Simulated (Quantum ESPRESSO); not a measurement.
## Grüneisen parameters and expansion of AlP (F-43m)

Wanted: mode Grüneisen parameters of AlP and a free-energy fit over volumes.

Measurements to reproduce:
- heat capacity C_P per formula unit 42 J/mol/K and bulk modulus 86 GPa near room temperature (given in “High-Throughput Prediction of Finite-Temperature Properties using the Quasi-Harmonic Approximation”, 2016, arXiv:1603.06924)

Calculated with Quantum ESPRESSO 7.5; DFT LDA, scalar-relativistic, plane waves, GBRV ultrasoft pseudopotentials.

The database entry behind the starting cell differs from later determinations by our own check (0.1 to 0.3 % short, probably kX units), so it need not match the best structure at ambient conditions.

## Step 1: Set-up

Symmetry: F-43m, No. 216, cubic system. Conventional cell: a = 5.451 Å, b = 5.451 Å, c = 5.451 Å, α = 90.00°, β = 90.00°, γ = 90.00°. Nearest to Al lie 4 P at 2.36 Å. P has 4 Al at 2.36 Å nearest. Farther neighbours are not listed.

Structure file:

```cif
data_structure
_symmetry_space_group_name_H-M 'P 1'
_symmetry_Int_Tables_number 1
_cell_length_a 3.8544
_cell_length_b 3.8544
_cell_length_c 3.8544
_cell_angle_alpha 60.000
_cell_angle_beta 60.000
_cell_angle_gamma 60.000
_cell_volume 40.49
loop_
_atom_site_label
_atom_site_type_symbol
_atom_site_fract_x
_atom_site_fract_y
_atom_site_fract_z
_atom_site_occupancy
Al1 Al 0.00000 0.00000 0.00000 1
P2 P 0.25000 0.25000 0.25000 1
```

## Step 2: A first coarse run

A cheap single point shows whether the cell is a metal or an insulator and how far it is from rest; that sets the k-mesh and the occupations of what follows.

probe.in reads:

```
 &control
    calculation='scf',
    prefix='x',
    outdir='./tmp',
    pseudo_dir='./pseudo',
    tprnfor=.true.,
    tstress=.true.,
    verbosity='high',
 /
 &system
    ibrav=0,
    nat=2,
    ntyp=2,
    ecutwfc=40.0,
    ecutrho=240.0,
    occupations='smearing',
    smearing='gaussian',
    degauss=0.01,
 /
 &electrons
    conv_thr=1.0d-07,
    mixing_beta=0.7,
    electron_maxstep=100,
 /
ATOMIC_SPECIES
 Al     26.9815  Al.upf
 P      30.9738  P.upf
CELL_PARAMETERS angstrom
     0.000000000    2.725500000    2.725500000
     2.725500000    0.000000000    2.725500000
     2.725500000    2.725500000    0.000000000
ATOMIC_POSITIONS crystal
 Al     0.000000000   0.000000000   0.000000000
 P      0.250000000   0.250000000   0.250000000
K_POINTS automatic
 6 6 6 0 0 0
```

The run is started by

```sh
$ OMP_NUM_THREADS=1 mpirun -n 8 pw.x -nk 8 -in probe.in > probe.out
```

The log of the run:

```text
Program PWSCF v.7.5

     This program is part of the open-source Quantum ESPRESSO suite
     for quantum simulation of materials; please cite
         "P. Giannozzi et al., J. Phys.:Condens. Matter 21 395502 (2009);
         "P. Giannozzi et al., J. Phys.:Condens. Matter 29 465901 (2017);
         "P. Giannozzi et al., J. Chem. Phys. 152 154105 (2020);
     in publications or presentations arising from this work. More details at

     Message from routine setup:
     using ibrav=0 with symmetry is DISCOURAGED, use correct ibrav instead

     G-vector sticks info
     --------------------
     sticks:   dense  smooth     PW     G-vecs:    dense   smooth      PW
     Sum         871     583    187                17153     9377    1639

     Using Slab Decomposition

     bravais-lattice index     =            0
     lattice parameter (alat)  =       7.2838  a.u.
     unit-cell volume          =     273.2531 (a.u.)^3
     number of atoms/cell      =            2
     number of atomic types    =            2
     number of electrons       =         8.00
     number of Kohn-Sham states=            8
     kinetic-energy cutoff     =      40.0000  Ry
     charge density cutoff     =     240.0000  Ry
     scf convergence threshold =      1.0E-07
     mixing beta               =       0.7000
     number of iterations used =            8  plain     mixing
     Exchange-correlation=  SLA  PZ   NOGX NOGC
                           (   1   1   0   0   0   0   0)

     celldm(1)=   7.283834  celldm(2)=   0.000000  celldm(3)=   0.000000
     celldm(4)=   0.000000  celldm(5)=   0.000000  celldm(6)=   0.000000

     crystal axes: (cart. coord. in units of alat)
               a(1) = (   0.000000   0.707107   0.707107 )
               a(2) = (   0.707107   0.000000   0.707107 )
               a(3) = (   0.707107   0.707107   0.000000 )

     reciprocal axes: (cart. coord. in units 2 pi/alat)
               b(1) = ( -0.707107  0.707107  0.707107 )
               b(2) = (  0.707107 -0.707107  0.707107 )
               b(3) = (  0.707107  0.707107 -0.707107 )

     PseudoPot. # 1 for Al read from file:
     ./pseudo/Al.upf
     Pseudo is Ultrasoft + core correction, Zval =  3.0
     Using radial grid of  893 points,  3 beta functions with:
                l(1) =   0
                l(2) =   1
                l(3) =   2
     Q(r) pseudized with  8 coefficients,  rinner =    0.900   0.900   0.900
                                                       0.900   0.900

     PseudoPot. # 2 for P  read from file:
     ./pseudo/P.upf
     Pseudo is Ultrasoft + core correction, Zval =  5.0
     Using radial grid of  903 points,  6 beta functions with:
                l(1) =   0
                l(2) =   0
                l(3) =   1
                l(4) =   1
                l(5) =   2
                l(6) =   2
     Q(r) pseudized with  8 coefficients,  rinner =    1.300   1.300   1.300
                                                       1.300   1.300

     atomic species   valence    mass     pseudopotential
     Al                3.00    26.98150     Al( 1.00)
     P                 5.00    30.97380     P ( 1.00)

     24 Sym. Ops. (no inversion) found

                                    s                        frac. trans.

      isym =  1     identity

 cryst.   s( 1) = (     1          0          0      )
                  (     0          1          0      )
                  (     0          0          1      )

 cart.    s( 1) = (  1.0000000 -0.0000000  0.0000000 )
                  ( -0.0000000  1.0000000  0.0000000 )
                  ( -0.0000000  0.0000000  1.0000000 )

      isym =  2     180 deg rotation - cart. axis [0,0,1]

 cryst.   s( 2) = (     0          1         -1      )
                  (     1          0         -1      )
                  (     0          0         -1      )

 cart.    s( 2) = ( -1.0000000  0.0000000  0.0000000 )
                  (  0.0000000 -1.0000000  0.0000000 )
                  (  0.0000000 -0.0000000  1.0000000 )

      isym =  3     180 deg rotation - cart. axis [0,1,0]

 cryst.   s( 3) = (     0         -1          1      )
                  (     0         -1          0      )
                  (     1         -1          0      )

 cart.    s( 3) = ( -1.0000000 -0.0000000 -0.0000000 )
                  (  0.0000000  1.0000000 -0.0000000 )
                  (  0.0000000  0.0000000 -1.0000000 )

      isym =  4     180 deg rotation - cart. axis [1,0,0]

 cryst.   s( 4) = (    -1          0          0      )
                  (    -1          0          1      )
                  (    -1          1          0      )

 cart.    s( 4) = (  1.0000000  0.0000000 -0.0000000 )
                  ( -0.0000000 -1.0000000 -0.0000000 )
                  ( -0.0000000 -0.0000000 -1.0000000 )

      isym =  5     120 deg rotation - cart. axis [-1,-1,-1]

 cryst.   s( 5) = (     0          0          1      )
[...]
cart.    s( 5) = (  0.0000000  1.0000000 -0.0000000 )
[...]
isym =  6     120 deg rotation - cart. axis [-1,1,1]

 cryst.   s( 6) = (     1         -1          0      )
[...]
cart.    s( 6) = ( -0.0000000 -1.0000000 -0.0000000 )
[...]
isym =  7     120 deg rotation - cart. axis [1,1,-1]

 cryst.   s( 7) = (    -1          1          0      )
[...]
cart.    s( 7) = ( -0.0000000  1.0000000  0.0000000 )
[...]
isym =  8     120 deg rotation - cart. axis [1,-1,1]

 cryst.   s( 8) = (     0          0         -1      )
[...]
cart.    s( 8) = (  0.0000000 -1.0000000  0.0000000 )
[...]
isym =  9     120 deg rotation - cart. axis [1,1,1]

 cryst.   s( 9) = (     0          1          0      )
[...]
cart.    s( 9) = ( -0.0000000  0.0000000  1.0000000 )
[...]
isym = 10     120 deg rotation - cart. axis [-1,1,-1]

 cryst.   s(10) = (    -1          0          1      )
[...]
cart.    s(10) = (  0.0000000 -0.0000000  1.0000000 )
[...]
isym = 11     120 deg rotation - cart. axis [1,-1,-1]

 cryst.   s(11) = (     1          0         -1      )
[...]
cart.    s(11) = (  0.0000000  0.0000000 -1.0000000 )
[...]
isym = 12     120 deg rotation - cart. axis [-1,-1,1]

 cryst.   s(12) = (     0         -1          0      )
[...]
cart.    s(12) = ( -0.0000000 -0.0000000 -1.0000000 )
[...]
occupation numbers
     1.0000   1.0000   1.0000   1.0000   0.0000   0.0000   0.0000   0.0000

          k = 0.1179 0.1179-0.1179 (  1173 PWs)   bands (ev):

    -6.3803   2.9649   4.6318   4.6318   8.3465   9.7699   9.7699  10.4014

     occupation numbers
     1.0000   1.0000   1.0000   1.0000   0.0000   0.0000   0.0000   0.0000

          k = 0.2357 0.2357-0.2357 (  1167 PWs)   bands (ev):

    -5.5767   0.4650   4.2516   4.2516   7.7712   9.8285   9.8285  12.6425

     occupation numbers
     1.0000   1.0000   1.0000   1.0000   0.0000   0.0000   0.0000   0.0000

          k =-0.3536-0.3536 0.3536 (  1170 PWs)   bands (ev):

    -4.9727  -0.7502   4.0991   4.0991   7.5321   9.6011   9.6011  12.9555

     occupation numbers
     1.0000   1.0000   1.0000   1.0000   0.0000   0.0000   0.0000   0.0000

          k = 0.2357 0.0000-0.0000 (  1171 PWs)   bands (ev):

    -6.2767   3.1464   4.1144   4.1144   8.3335   9.4192  10.6419  10.6419

     occupation numbers
     1.0000   1.0000   1.0000   1.0000   0.0000   0.0000   0.0000   0.0000

          k = 0.3536 0.1179-0.1179 (  1164 PWs)   bands (ev):

    -5.6259   1.2138   3.5067   3.6776   8.1456   9.7146  10.5385  11.2014

     occupation numbers
     1.0000   1.0000   1.0000   1.0000   0.0000   0.0000   0.0000   0.0000

          k =-0.2357-0.4714 0.4714 (  1165 PWs)   bands (ev):

    -4.8519  -0.3876   2.8275   3.6525   8.0644   9.8395  10.7229  12.1602

     occupation numbers
     1.0000   1.0000   1.0000   1.0000   0.0000   0.0000   0.0000   0.0000

          k =-0.1179-0.3536 0.3536 (  1166 PWs)   bands (ev):

    -5.0705   0.0175   2.5969   4.0373   8.4880   9.8750  10.4324  12.4652

     occupation numbers
     1.0000   1.0000   1.0000   1.0000   0.0000   0.0000   0.0000   0.0000

          k = 0.0000-0.2357 0.2357 (  1175 PWs)   bands (ev):

[...]
occupation numbers
[...]
k = 0.4714 0.0000-0.0000 (  1174 PWs)   bands (ev):

[...]
occupation numbers
[...]
k =-0.1179-0.5893 0.5893 (  1169 PWs)   bands (ev):

[...]
occupation numbers
[...]
k =-0.0000-0.4714 0.4714 (  1141 PWs)   bands (ev):

[...]
occupation numbers
[...]
k =-0.7071 0.0000 0.0000 (  1162 PWs)   bands (ev):

    -4.2955  -0.5157   2.7304   2.7304   6.3118   7.1962  15.7607  15.7612

     occupation numbers
     1.0000   1.0000   1.0000   1.0000   0.0000   0.0000   0.0000   0.0000

          k =-0.2357-0.4714 0.7071 (  1173 PWs)   bands (ev):

    -4.9384   0.3862   2.1382   3.2461   8.6222   9.5904  10.2544  12.9838

     occupation numbers
     1.0000   1.0000   1.0000   1.0000   0.0000   0.0000   0.0000   0.0000

          k =-0.1179-0.3536 0.5893 (  1164 PWs)   bands (ev):

    -4.4629  -0.1972   1.6777   2.8442   8.8241   9.7192  11.6476  12.4186

     occupation numbers
     1.0000   1.0000   1.0000   1.0000   0.0000   0.0000   0.0000   0.0000

          k =-0.7071 0.2357 0.0000 (  1166 PWs)   bands (ev):

    -4.2558  -0.2456   1.9031   2.1398   8.0836   9.0622  12.4109  12.7504

     occupation numbers
     1.0000   1.0000   1.0000   1.0000   0.0000   0.0000   0.0000   0.0000

     the Fermi energy is     5.7167 ev

!    total energy              =     -22.29261365 Ry
     estimated scf accuracy    <       0.00000007 Ry
     smearing contrib. (-TS)   =      -0.00000000 Ry
     internal energy E=F+TS    =     -22.29261365 Ry

     The total energy is F=E-TS. E is the sum of the following terms:
     one-electron contribution =       3.52190441 Ry
     hartree contribution      =       1.83544204 Ry
     xc contribution           =     -10.18124958 Ry
     ewald contribution        =     -17.46871052 Ry

     convergence has been achieved in   5 iterations

     Forces acting on atoms (cartesian axes, Ry/au):

     atom    1 type  1   force =     0.00000000   -0.00000000   -0.00000000
     atom    2 type  2   force =    -0.00000000   -0.00000000   -0.00000000
     The non-local contrib.  to forces
     atom    1 type  1   force =    -0.00000000   -0.00000000    0.00000000
     atom    2 type  2   force =     0.00000000   -0.00000000    0.00000000
     The ionic contribution  to forces
     atom    1 type  1   force =     0.00000000    0.00000000    0.00000000
     atom    2 type  2   force =    -0.00000000    0.00000000   -0.00000000
     The local contribution  to forces
     atom    1 type  1   force =    -0.00000000    0.00000000    0.00000000
     atom    2 type  2   force =     0.00000000    0.00000000    0.00000000
     The core correction contribution to forces
     atom    1 type  1   force =    -0.00000000    0.00000000    0.00000000
     atom    2 type  2   force =     0.00000000    0.00000000    0.00000000
     The Hubbard contrib.    to forces
     atom    1 type  1   force =     0.00000000    0.00000000    0.00000000
     atom    2 type  2   force =     0.00000000    0.00000000    0.00000000
     The SCF correction term to forces
     atom    1 type  1   force =    -0.00000000   -0.00000000   -0.00000000
     atom    2 type  2   force =     0.00000000    0.00000000    0.00000000

     Total force =     0.000000     Total SCF correction =     0.000000

     Computing stress (Cartesian axis) and pressure

          total   stress  (Ry/bohr**3)                   (kbar)     P=       -8.65
  -0.00005880   0.00000000   0.00000000           -8.65        0.00        0.00
   0.00000000  -0.00005880  -0.00000000            0.00       -8.65       -0.00
   0.00000000  -0.00000000  -0.00005880            0.00       -0.00       -8.65

     kinetic stress (kbar)   2418.64      0.00      0.00
                                0.00   2418.64      0.00
                               -0.00     -0.00   2418.64

     local   stress (kbar)   -844.00      0.00      0.00
                                0.00   -844.00      0.00
                                0.00      0.00   -844.00

     nonloc. stress (kbar)   2283.95      0.00      0.00
                               -0.00   2283.95     -0.00
                                0.00     -0.00   2283.95

     hartree stress (kbar)    329.37      0.00      0.00
                                0.00    329.37      0.00
                                0.00      0.00    329.37

     exc-cor stress (kbar)   1731.69      0.00      0.00
                                0.00   1731.69      0.00
                                0.00      0.00   1731.69

     corecor stress (kbar)  -2793.55      0.00     -0.00
                                0.00  -2793.55      0.00
                               -0.00      0.00  -2793.55

     ewald   stress (kbar)  -3134.74      0.00      0.00
                                0.00  -3134.74      0.00
                                0.00      0.00  -3134.74

     hubbard stress (kbar)      0.00      0.00      0.00
                                0.00      0.00      0.00
                                0.00      0.00      0.00

     DFT-D   stress (kbar)      0.00      0.00      0.00
[...]
XDM     stress (kbar)      0.00      0.00      0.00
[...]
dft-nl  stress (kbar)      0.00      0.00      0.00
                                0.00      0.00      0.00
                                0.00      0.00      0.00

     TS-vdW  stress (kbar)      0.00      0.00      0.00
                                0.00      0.00      0.00
                                0.00      0.00      0.00

     MDB     stress (kbar)      0.00      0.00      0.00
                                0.00      0.00      0.00
                                0.00      0.00      0.00

     3D-RISM stress (kbar)      0.00      0.00      0.00
                                0.00      0.00      0.00
                                0.00      0.00      0.00

     Writing all to output data dir ./tmp/x.save/ :
     XML data file, charge density, pseudopotentials, collected wavefunctions

   JOB DONE.
```

The job ended after 1.3 s (8 MPI ranks of Arm Neoverse V1, shared host).

This step gave:

| Item | Value |
| --- | --- |
| volume per atom | 20.25 Å³ |
| pressure | -0.8650 GPa |
| gap on the k-mesh | 1.430 eV |

The start is under -0.86 GPa at this level and looks like an insulator or semiconductor on this mesh.

(Part 1 of 8 ends here.)

[Logs are printed without paths, hosts, clocks, repeated set-up lines and the standing remarks that a program may print on its own settings, such as how far it seeks lower states.]

[Hosts, paths, dates, database ids (printed as entryN), source tags and the programs' standing remarks are cut or masked in the printed files.]

[A step with changed settings may run another functional than the one named; its input shows which.]

[Of the runs on displaced cells, only some may be shown.]
